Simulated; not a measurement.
# Co (P6_3/mmc): ballistic conductance, part 2 of 4

Wanted: the ballistic conductance of Co (P6_3/mmc) along low-index directions, as a figure of merit for narrow wires.

unnamed code; plane-wave DFT, PBE, PAW files, collinear spin; ballistic transport by layer matching (Landauer), zero bias.

So far, lead conductance per cell (G₀): step 3 (current along the normal of (001)) 0.939.

### 4. Current along the normal of (100)

The cell is set up so that its first two vectors span the (100) plane. A perfect crystal passes every channel, so the count of right-moving states at the Fermi level is the result.

System of this step: Co. Symmetry: P6_3/mmc, No. 194, hexagonal system. Conventional cell: a = 2.505 Å, b = 2.505 Å, c = 4.089 Å, α = 90.00°, β = 90.00°, γ = 120.00°. Nearest to Co lie 12 Co at 2.50 to 2.51 Å. built on the (1 0 0) plane.

Input file input.yaml:

```yaml
crystal:
  lattice:
    - [2.5054, 0.0, 0.0]
    - [0.0, 4.0893, 0.0]
    - [0.0, 0.0, 4.3394800933]
  atoms:
    - { symbol: Co, position: [0.5, 0.75, 0.1666666667], spin: 2.0 }
    - { symbol: Co, position: [0.0, 0.25, 0.3333333333], spin: 2.0 }
    - { symbol: Co, position: [0.0, 0.75, 0.6666666667], spin: 2.0 }
    - { symbol: Co, position: [0.5, 0.25, 0.8333333333], spin: 2.0 }
magnetization:
  spin_polarized: true
hamiltonian:
  xc: pbe
scf:
  occupations: { method: fermi_dirac, width: 0.1 }
kpoints:
  mp_grid: { grid: [16, 10, 9] }
output:
  transmission:
    leads: [[0, 0]]
    kmesh: [32, 20]
    e_range: [-0.27, 0.27]
    de: 0.036
```

Run with:

```bash
> dft run input.yaml --threads 4 --pin off --max-ram 15360MiB --backend cpu --events-out ev --progress --plain --runs-dir out
```

Numbers of over 12 decimals in the logs are rounded to 6 here.

The program printed:

```text
[...]
Crystal: 4 atoms, lattice volume = 44.459 Å³
Basis set: ecut = 420 eV, 855 PW (Γ)
Bands: 46, of which v1, the nominal top of the filled ones, is band 34 counted from 1 (33 counted from 0)
Symmetry: 16 space group operations
[...]
k-points: 270 of 1440
[...]
Starting moments: Σ|m| = 8 μB on 4 of 4 sites
[...]
SCF iter   1: F=—  HF=-20503.441377 eV  |F-HF|=—  |Δ(HF+E_count)|=         —  Δρ=7.72e-2 (↑5.46e-2 ↓7.72e-2)  dr2=4.34e0  dr2_m=1.12e-1  M=6.964 μB ∫|m|=7.270 μB  β_m=0.30  ethr=3.10e-3  ⟨swp⟩=5.6  Hψ=79689  notcnv=0  defer=465
[...]
spin=Collinear: Kerker preconditioning applied to the charge; magnetization (m = ρ↑ − ρ↓) channel mixes plain (no charge-response kernel on spin).
SCF iter   2: F=—  HF=-20502.120733 eV  |F-HF|=—  |Δ(HF+E_count)|=    1.32e0  Δρ=2.93e-2 (↑1.12e-2 ↓2.93e-2)  dr2=2.89e-1  dr2_m=1.16e-1  M=7.002 μB ∫|m|=7.399 μB  β_m=0.35  ethr=3.10e-3  ⟨swp⟩=2.3  Hψ=41368  notcnv=0  defer=1188
[...]
SCF iter  10: F=-20504.650495 eV  HF=-20504.650495 eV  |F-HF|=1.99e-8  |Δ(HF+E_count)|=   1.92e-8  Δρ=5.67e-6 (↑5.14e-6 ↓5.67e-6)  dr2=3.13e-8  dr2_m=8.13e-11  M=6.501 μB ∫|m|=7.179 μB  ethr=1.47e-10  ⟨swp⟩=5.7  Hψ=78175  notcnv=0
SCF 1 converged in 10 iterations: F = -20504.650495 eV  dr2 = 3.13e-8
[...]
transmission: 228 of 2244 steps passed
transmission: 450 of 2244 steps passed
[...]
transmission: 2244 of 2244 steps passed
SCF converged after 10 iterations
Magnetization: 6.5006 μB (37.2503 up, 30.7497 down)
Absolute magnetization: 7.1813 μB (∫|ρ↑−ρ↓|, with the PAW one-centre terms)
[...]
Per-site moments (μB) at R_I (Å): [(1.702743, 1.033141), (1.702743, 1.033141), (1.702743, 1.033141), (1.702743, 1.033141)]
Free energy (F): -20504.650495 eV
[...]
Internal energy: -20504.524472 eV  (E = F + TS)
E sigma→0 (E₀):  -20504.587483 eV
Entropy (-TS):   -0.126024 eV (-31.506 meV/atom)
Fermi energy:    18.172839 eV
[...]
--- Band table (eV; the first three rows and the last of 540) ---
  k-point 0 ↑: bands = [... 30 lower, 16.2527, 16.2531, 17.2907, 17.2911, 17.4562, 17.4930, 17.5942, 17.8976, ... 8 higher]
  k-point 1 ↑: bands = [... 30 lower, 16.1977, 16.2214, 16.7843, 17.3038, 17.3972, 17.4906, 17.5286, 18.5316, ... 8 higher]
  k-point 2 ↑: bands = [... 30 lower, 16.0628, 16.1361, 16.3485, 17.2264, 17.3369, 17.3486, 17.4828, 17.8000, ... 8 higher]
  k-point 269 ↓: bands = [... 30 lower, 18.4089, 18.4089, 19.4319, 19.4319, 19.4319, 19.4319, 20.3552, 20.3552, ... 8 higher]
--- Transmission ---
  basis      : 93 plane waves across, 6 finite elements along
  points     : 187, standing for a mesh of 32 x 20
[...]
crystal 0  : Co4, at the sites [0, 0], period 4.3395 Å: whole cells are its period
[...]
filled         : 5.6 meV over the level at which it is neutral
    channels       : 1.231250e0 up, 1.514062e0 down
[...]
slowest decay  : 0.0371 /Å at (0.3750, 0.1000)
```

Run time: 2.9 min. Hardware: 4 threads of Intel Xeon 6975P-C (Granite Rapids), shared host; peak memory 1.1 GiB.

This step gave:

| Quantity | Value |
| --- | --- |
| free energy | -20504.6505 eV |
| energy at zero smearing | -20504.5875 eV |
| magnetization | 6.501 μB |
| absolute magnetization | 7.181 μB |
| site moments | 1.703, 1.703, 1.703, 1.703 μB |
| cell area | 10.25 Å² |
| ballistic conductance of the lead | 1.05e15 S/m² |
| estimated errors of the lead's conductance | 0, 3.7, 0.1 % (band edges, k-mesh, distance from neutral) |
| lead conductance per cell | 1.384 G₀ |

Per spin. The open channels, zone mean by energy, zero at the Fermi level:

```
energy (eV)  lead up  lead down
     -0.270     1.11       1.53
     -0.234     1.11       1.52
     -0.198     1.13       1.58
     -0.162     1.14       1.60
     -0.126     1.16       1.52
     -0.090     1.17       1.48
     -0.054     1.18       1.59
     -0.018     1.21       1.56
      0.018     1.23       1.51
      0.054     1.26       1.61
      0.090     1.25       1.64
      0.126     1.26       1.57
      0.162     1.27       1.56
      0.198     1.29       1.58
      0.234     1.30       1.65
      0.270     1.30       1.67
```

Open channels over k1 and k2. At -0.0180 eV from the Fermi level (the log's summary may quote the solved energy on the other side of it), spin up.

Ten even steps from '_' (0.00) to '@' (2.00):
```
________++++@@@@@@@@@@@@@@@@@@@@@@@@@@@@@@@@@@@@@@@@@@++++______
______@@++++++++@@@@@@@@@@@@@@@@@@@@@@@@@@@@@@@@@@++++++++@@____
____@@@@++++++++++++@@@@@@@@@@@@@@@@@@@@@@@@@@++++++++++++@@@@__
____@@++++++++++++++++@@@@@@@@@@@@@@@@@@@@@@++++++++++++++++@@__
____@@++++++++++++++++++@@@@@@@@@@@@@@@@@@++++++++++++++++++@@__
____@@++++++++++++++++++++@@@@@@@@@@@@@@++++++++++++++++++++@@__
______++++++++++++++++++++++@@@@@@@@@@++++++++++++++++++++++____
______++++++++++++++++++++++++@@@@@@++++++++++++++++++++++++____
______++++++++++++++++++++++++@@@@@@++++++++++++++++++++++++____
______++++++++++++++++++++++++@@@@@@++++++++++++++++++++++++____
______++++++++++++++++++++++++@@@@@@++++++++++++++++++++++++____
______++++++++++++++++++++++++@@@@@@++++++++++++++++++++++++____
______++++++++++++++++++++++@@@@@@@@@@++++++++++++++++++++++____
____@@++++++++++++++++++++@@@@@@@@@@@@@@++++++++++++++++++++@@__
____@@++++++++++++++++++@@@@@@@@@@@@@@@@@@++++++++++++++++++@@__
____@@++++++++++++++++@@@@@@@@@@@@@@@@@@@@@@++++++++++++++++@@__
____@@@@++++++++++++@@@@@@@@@@@@@@@@@@@@@@@@@@++++++++++++@@@@__
______@@++++++++@@@@@@@@@@@@@@@@@@@@@@@@@@@@@@@@@@++++++++@@____
________++++@@@@@@@@@@@@@@@@@@@@@@@@@@@@@@@@@@@@@@@@@@++++______
__________@@@@@@@@@@@@@@@@@@@@@@@@@@@@@@@@@@@@@@@@@@@@@@________
```
Columns: k1 (b1) from -0.5 to 0.469; rows upwards: k2 (b2) from -0.5 to 0.45.

Open channels over k1 and k2. At -0.0180 eV from the Fermi level (the log's summary may quote the solved energy on the other side of it), spin down.

Ten even steps from '0' (0.00) to '9' (8.00):
```
97555222111222232322221112225557
22520011111121222221211111100252
22220001111111222221111111000222
22220001111111222221111111000222
22200001111111122211111111000022
00000011111111111111111111100000
00000111113335666665333111110000
00000111123333333333333211110000
00000111223333333333333221110000
00000111223333333333333221110000
00000111223333333333333221110000
00000111123333333333333211110000
00000111113335666665333111110000
00000011111111111111111111100000
22200001111111122211111111000022
22220001111111222221111111000222
22220001111111222221111111000222
22520011111121222221211111100252
97555222111222232322221112225557
99595500002222225222222000055959
```
Columns: k1 (b1) from -0.5 to 0.469; rows upwards: k2 (b2) from -0.5 to 0.45.

Spin up, k parallel (0, 0); listed up to 1.5 Å⁻¹. Im kz of the slowest decaying states against energy, zero at the Fermi level:

```
energy (eV)  decay 1 (Å⁻¹)  decay 2 (Å⁻¹)  decay 3 (Å⁻¹)  decay 4 (Å⁻¹)
     -0.270          0.329          0.426          0.707          0.828
     -0.234          0.346          0.441          0.717          0.829
     -0.198          0.362          0.456          0.727          0.829
     -0.162          0.377          0.470          0.738          0.828
     -0.126          0.391          0.484          0.750          0.826
     -0.090          0.405          0.497          0.764          0.822
     -0.054          0.417          0.509          0.783          0.813
     -0.018          0.430          0.521          0.803          0.959
      0.018          0.441          0.533          0.808          0.963
      0.054          0.452          0.544          0.812          0.967
      0.090          0.463          0.555          0.817          0.971
      0.126          0.473          0.566          0.821          0.975
      0.162          0.483          0.576          0.826          0.979
      0.198          0.493          0.586          0.830          0.983
      0.234          0.502          0.595          0.834          0.987
      0.270          0.511          0.605          0.839          0.991
```

Spin down, k parallel (0, 0); listed up to 1.5 Å⁻¹. Table of Im kz of the slowest decaying states by energy, zero at the Fermi level:

```
energy (eV)  decay 1 (Å⁻¹)  decay 2 (Å⁻¹)  decay 3 (Å⁻¹)  decay 4 (Å⁻¹)
     -0.270         0.0721          0.418          0.434          0.575
     -0.234         0.0858          0.429          0.456          0.582
     -0.198         0.0981          0.439          0.477          0.589
     -0.162          0.111          0.449          0.497          0.595
     -0.126          0.132          0.459          0.516          0.601
     -0.090         0.0741          0.106          0.184          0.468
     -0.054          0.102          0.186          0.248          0.477
     -0.018          0.113          0.238          0.301          0.486
      0.018          0.119          0.278          0.346          0.494
      0.054          0.124          0.311          0.386          0.503
      0.090          0.128          0.340          0.420          0.511
      0.126          0.131          0.364          0.452          0.519
      0.162          0.133          0.386          0.481          0.526
      0.198          0.135          0.405          0.507          0.534
      0.234          0.136          0.422          0.532          0.541
      0.270          0.137          0.436          0.548          0.555
```

The ballistic conductance of the lead is 1.0e15 S/m², 22 % under the 1.3e15 S/m² of the last finished run.

### 5. Current along the normal of (110)

The cell is set up so that its first two vectors span the (110) plane. A perfect crystal passes every channel, so the count of right-moving states at the Fermi level is the result.

System of this step: Co. It takes space group P6_3/mmc (No. 194, hexagonal). Conventional cell: a = 2.505 Å, b = 2.505 Å, c = 4.089 Å, α = 90.00°, β = 90.00°, γ = 120.00°. Nearest to Co lie 12 Co at 2.50 to 2.51 Å. built on the (1 1 0) plane.

Input file input.yaml:

```yaml
crystal:
  lattice:
    - [4.0893, 0.0, 0.0]
    - [0.0, 4.3394800933, 0.0]
    - [0.0, 0.0, 5.0108]
  atoms:
    - { symbol: Co, position: [0.25, 0.3333333333, 0.0], spin: 2.0 }
    - { symbol: Co, position: [0.75, 0.6666666667, 0.0], spin: 2.0 }
    - { symbol: Co, position: [0.75, 0.1666666667, 0.25], spin: 2.0 }
    - { symbol: Co, position: [0.25, 0.8333333333, 0.25], spin: 2.0 }
    - { symbol: Co, position: [0.25, 0.3333333333, 0.5], spin: 2.0 }
    - { symbol: Co, position: [0.75, 0.6666666667, 0.5], spin: 2.0 }
    - { symbol: Co, position: [0.75, 0.1666666667, 0.75], spin: 2.0 }
    - { symbol: Co, position: [0.25, 0.8333333333, 0.75], spin: 2.0 }
magnetization:
  spin_polarized: true
hamiltonian:
  xc: pbe
scf:
  occupations: { method: fermi_dirac, width: 0.1 }
kpoints:
  mp_grid: { grid: [10, 9, 8] }
output:
  transmission:
    leads: [[0, 0]]
    kmesh: [20, 20]
    e_range: [-0.27, 0.27]
    de: 0.036
```

The program printed:

```text
[...]
Crystal: 8 atoms, lattice volume = 88.919 Å³
Basis set: ecut = 420 eV, 1715 PW (Γ)
Bands: 92, of which v1, the nominal top of the filled ones, is band 68 counted from 1 (67 counted from 0)
Symmetry: 32 space group operations
[...]
k-points: 150 of 720
[...]
Starting moments: Σ|m| = 16 μB on 8 of 8 sites
[...]
SCF iter   1: F=—  HF=-41006.899852 eV  |F-HF|=—  |Δ(HF+E_count)|=         —  Δρ=7.74e-2 (↑5.47e-2 ↓7.74e-2)  dr2=8.72e0  dr2_m=2.26e-1  M=13.928 μB ∫|m|=14.541 μB  β_m=0.30  ethr=3.10e-3  ⟨swp⟩=4.9  Hψ=83895  notcnv=0  defer=1072
[...]
SCF iter  11: F=-41009.300990 eV  HF=-41009.300990 eV  |F-HF|=5.37e-9  |Δ(HF+E_count)|=   2.73e-8  Δρ=2.06e-6 (↑1.32e-6 ↓2.06e-6)  dr2=5.83e-9  dr2_m=1.56e-10  M=13.001 μB ∫|m|=14.359 μB  ethr=7.26e-11  ⟨swp⟩=6.2  Hψ=105849  notcnv=0
SCF 1 converged in 11 iterations: F = -41009.300990 eV  dr2 = 5.83e-9
[...]
transmission: 175 of 1694 steps passed
transmission: 343 of 1694 steps passed
[...]
transmission: 1694 of 1694 steps passed
SCF converged after 11 iterations
Magnetization: 13.0012 μB (74.5006 up, 61.4994 down)
Absolute magnetization: 14.3625 μB (∫|ρ↑−ρ↓|, with the PAW one-centre terms)
[...]
Per-site moments (μB) at R_I (Å): [(1.702741, 1.033141), (1.702741, 1.033141), (1.702741, 1.033141), (1.702741, 1.033141), (1.702741, 1.033141), (1.702741, 1.033141), (1.702741, 1.033141), (1.702741, 1.033141)]
Free energy (F): -41009.300990 eV
[...]
Internal energy: -41009.048942 eV  (E = F + TS)
E sigma→0 (E₀):  -41009.174966 eV
Entropy (-TS):   -0.252048 eV (-31.506 meV/atom)
Fermi energy:    18.172755 eV
[...]
--- Band table (eV; the first three rows and the last of 300) ---
  k-point 0 ↑: bands = [... 64 lower, 17.2906, 17.2910, 17.3270, 17.3270, 17.4560, 17.4640, 17.4640, 17.4929, ... 20 higher]
  k-point 1 ↑: bands = [... 64 lower, 16.9482, 17.2964, 17.3032, 17.3345, 17.3567, 17.4347, 17.4603, 17.4700, ... 20 higher]
  k-point 2 ↑: bands = [... 64 lower, 17.0615, 17.1031, 17.2741, 17.2947, 17.3316, 17.3783, 17.3919, 17.4123, ... 20 higher]
  k-point 149 ↓: bands = [... 64 lower, 19.1439, 19.1439, 19.1439, 19.1439, 19.3456, 19.3456, 19.3456, 19.3456, ... 20 higher]
--- Transmission ---
  basis      : 151 plane waves across, 7 finite elements along
  points     : 121, standing for a mesh of 20 x 20
[...]
crystal 0  : Co8, at the sites [0, 0], period 5.0108 Å: whole cells are its period
[...]
filled         : 6.7 meV over the level at which it is neutral
    channels       : 2.235000e0 up, 2.637500e0 down
[...]
```

Run time: 10 min. Hardware: 4 threads; peak memory 1.9 GiB; 37 min of CPU time.

Numbers from this step:

| Property | Result |
| --- | --- |
| free energy | -41009.3010 eV |
| energy at zero smearing | -41009.1750 eV |
| magnetization | 13.00 μB |
| absolute magnetization | 14.36 μB |
| site moments | 1.703, 1.703, 1.703, 1.703, 1.703, 1.703, 1.703, 1.703 μB |
| cell area | 17.75 Å² |
| ballistic conductance of the lead | 1.08e15 S/m² |
| estimated errors of the lead's conductance | 0, 3.5, 0 % (band edges, k-mesh, distance from neutral) |
| lead conductance per cell | 2.463 G₀ |

Per spin. Table of open channels, zone mean by energy, zero at the Fermi level:

```
energy (eV)  lead up  lead down
     -0.270     2.02       2.71
     -0.234     2.06       2.64
     -0.198     2.12       2.73
     -0.162     2.14       2.83
     -0.126     2.15       2.56
     -0.090     2.18       2.63
     -0.054     2.21       2.73
     -0.018     2.23       2.68
      0.018     2.23       2.64
      0.054     2.25       2.76
      0.090     2.29       2.86
      0.126     2.33       2.73
      0.162     2.33       2.85
      0.198     2.37       2.93
      0.234     2.39       2.92
      0.270      2.4       2.98
```

Open channels over k1 and k2. At -0.0180 eV from the Fermi level (the log's summary may quote the solved energy on the other side of it), spin up.

Ten even steps from '_' (1.00) to '@' (4.00):
```
@@@@**------------------------------**@@
@@****------------------------------****
@@******--------------------------******
--******--------------------------******
--********----------------------********
----********------------------********--
------********______________********----
------------------______----------------
----------------------------------------
----------------------------------------
----------------------------------------
------------------______----------------
------********______________********----
----********------------------********--
--********----------------------********
--******--------------------------******
@@******--------------------------******
@@****------------------------------****
@@@@**------------------------------**@@
@@@@----------------------------------@@
```
Columns: k1 (b1) from -0.5 to 0.45; rows upwards: k2 (b2) from -0.5 to 0.45.

Open channels over k1 and k2. At -0.0180 eV from the Fermi level (the log's summary may quote the solved energy on the other side of it), spin down.

Ten even steps from '0' (1.00) to '9' (8.00):
```
47422200444440022247
44222200111110022224
45520002222222000255
45000002222222000005
45000002222222000005
92010002222222000102
47111004222224001117
11111105222225011111
44111105222225011114
44411105222225011144
44111105222225011114
11111105222225011111
47111004222224001117
92010002222222000102
45000002222222000005
45000002222222000005
45520002222222000255
44222200111110022224
47422200444440022247
94441144444444411444
```
Columns: k1 (b1) from -0.5 to 0.45; rows upwards: k2 (b2) from -0.5 to 0.45.

Spin up, k parallel (0, 0); listed up to 1.5 Å⁻¹. The Im kz of the slowest decaying states by energy, zero at the Fermi level:

```
energy (eV)  decay 1 (Å⁻¹)  decay 2 (Å⁻¹)  decay 3 (Å⁻¹)  decay 4 (Å⁻¹)
     -0.270          0.312          0.338          0.505          0.513
     -0.234          0.326          0.350          0.479          0.527
     -0.198          0.339          0.362          0.461          0.541
     -0.162          0.350          0.373          0.448          0.553
     -0.126          0.361          0.383          0.437          0.565
     -0.090          0.371          0.393          0.427          0.576
     -0.054          0.380          0.403          0.419          0.586
     -0.018          0.389          0.411          0.412          0.596
      0.018          0.397          0.404          0.421          0.605
      0.054          0.397          0.405          0.430          0.614
      0.090          0.390          0.412          0.438          0.622
      0.126          0.383          0.418          0.447          0.630
      0.162          0.377          0.425          0.455          0.638
      0.198          0.370          0.430          0.462          0.645
      0.234          0.364          0.436          0.470          0.652
      0.270          0.357          0.441          0.478          0.659
```

Spin down, k parallel (0, 0); listed up to 1.5 Å⁻¹. The Im kz of the slowest decaying states by energy, zero at the Fermi level:

```
energy (eV)  decay 1 (Å⁻¹)  decay 2 (Å⁻¹)  decay 3 (Å⁻¹)  decay 4 (Å⁻¹)
     -0.270         0.0720          0.164          0.435          0.486
     -0.234         0.0858          0.202          0.457          0.486
     -0.198         0.0984          0.231          0.477          0.487
     -0.162          0.113          0.255          0.487          0.495
     -0.126          0.146          0.275          0.487          0.513
     -0.090         0.0806         0.0867          0.289          0.292
     -0.054          0.105          0.152          0.306          0.428
     -0.018          0.114          0.195          0.318          0.485
      0.018          0.120          0.229          0.328          0.485
      0.054          0.125          0.258          0.335          0.484
      0.090          0.128          0.282          0.340          0.483
      0.126          0.131          0.303          0.344          0.482
      0.162          0.133          0.322          0.345          0.480
      0.198          0.135          0.339          0.344          0.479
      0.234          0.137          0.342          0.355          0.477
      0.270          0.137          0.337          0.369          0.475
```

The ballistic conductance of the lead is 1.1e15 S/m², 2.8 % over the 1.0e15 S/m² of the last finished run, within the error estimates, leads' steps apart, of 3.7 and 3.5 %.

(Part 2 of 4 ends here.)

[Logs are printed without paths, hosts, clocks, repeated set-up lines and the standing remarks that a program may print on its own settings, such as how far it seeks lower states.]

[Hosts, paths, dates, database ids (printed as entryN), source tags and the programs' standing remarks are cut or masked in the printed files.]
